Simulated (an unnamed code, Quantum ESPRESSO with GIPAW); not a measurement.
# From a shielding tensor to span, skew and asymmetry: 29Si in SiS2

A GIPAW calculation (PBEsol, plane-wave PAW, Quantum ESPRESSO with GIPAW in a patched development version; no macroscopic shape term) gives this shielding tensor, in ppm and Cartesian axes, for one Si site of SiS2 (atom 5; SiS4; site symmetry -4):

```
    287.82       34.67        0.00
    -34.67      287.82        0.00
      0.00        0.00      351.92
```

The cell is the I-42d form of a database entry, atoms relaxed, static and at 0 K.

**Task.** Find the isotropic shielding, the principal values, span and skew, and the reduced anisotropy and asymmetry.

1. The isotropic value is a third of the trace: (287.82 + 287.82 + 351.92) / 3 = 309.2 ppm.

2. Line positions depend to first order on the symmetric part alone, (σ + σᵀ)/2. The antisymmetric part, at most 34.7 ppm here, drops out. Less the isotropic value, the symmetric part is

```
    -21.37        0.00        0.00
      0.00      -21.37        0.00
      0.00        0.00       42.73
```

3. For this traceless matrix D, let p = tr(D²)/6 = 456.5 and q = det(D)/2 = 9755. With φ = arccos(q / p^(3/2)) / 3 = 0.00°, the eigenvalues are 2√p cos(φ + 120°·m): 42.7, -21.4 and -21.4. So σ11 = 287.8, σ22 = 287.8 and σ33 = 351.9 ppm.

4. Span Ω = σ33 − σ11 = 64.1 ppm. Skew κ = 3(σ_iso − σ22)/Ω = 1.00.

5. In the Haeberlen order, zz is the value farthest from σ_iso (351.9), yy the nearest (287.8). The reduced anisotropy is σ_zz − σ_iso = 42.7 ppm and η = (σ_yy − σ_xx)/(σ_zz − σ_iso) = 0.00. η = 0 and κ = ±1 follow from the axis through the site.

6. From the shielding alone, a static powder pattern of a rigid site is 64.1 ppm wide, with its peak 64.1 ppm from the most shielded edge.

Measured cost of this study's runs, whether or not they are used above (PBEsol, SiS2, 6 atoms, k-mesh 6×6×6, cutoff 55 Ry), all on 4 MPI ranks of Arm Neoverse V1, shared host:

| program | run | wall time |
| --- | --- | --- |
| Quantum ESPRESSO's pw.x | SCF | 51 s |
| Quantum ESPRESSO's gipaw.x | NMR shieldings | 9.2 min |

Each time is that of one step. Some steps read the files of earlier runs, which need not all be listed here.

[Banner, clock, file and message-heading lines were taken out of the pw.x and gipaw.x logs.]

[Logs are printed without paths, hosts, clocks, repeated set-up lines and the standing remarks that a program may print on its own settings, such as how far it seeks lower states.]

[Hosts, paths, dates, database ids (printed as entryN), source tags and the programs' standing remarks are cut or masked in the printed files.]

[This study's Quantum ESPRESSO runs used a patched development version (8.0dev).]
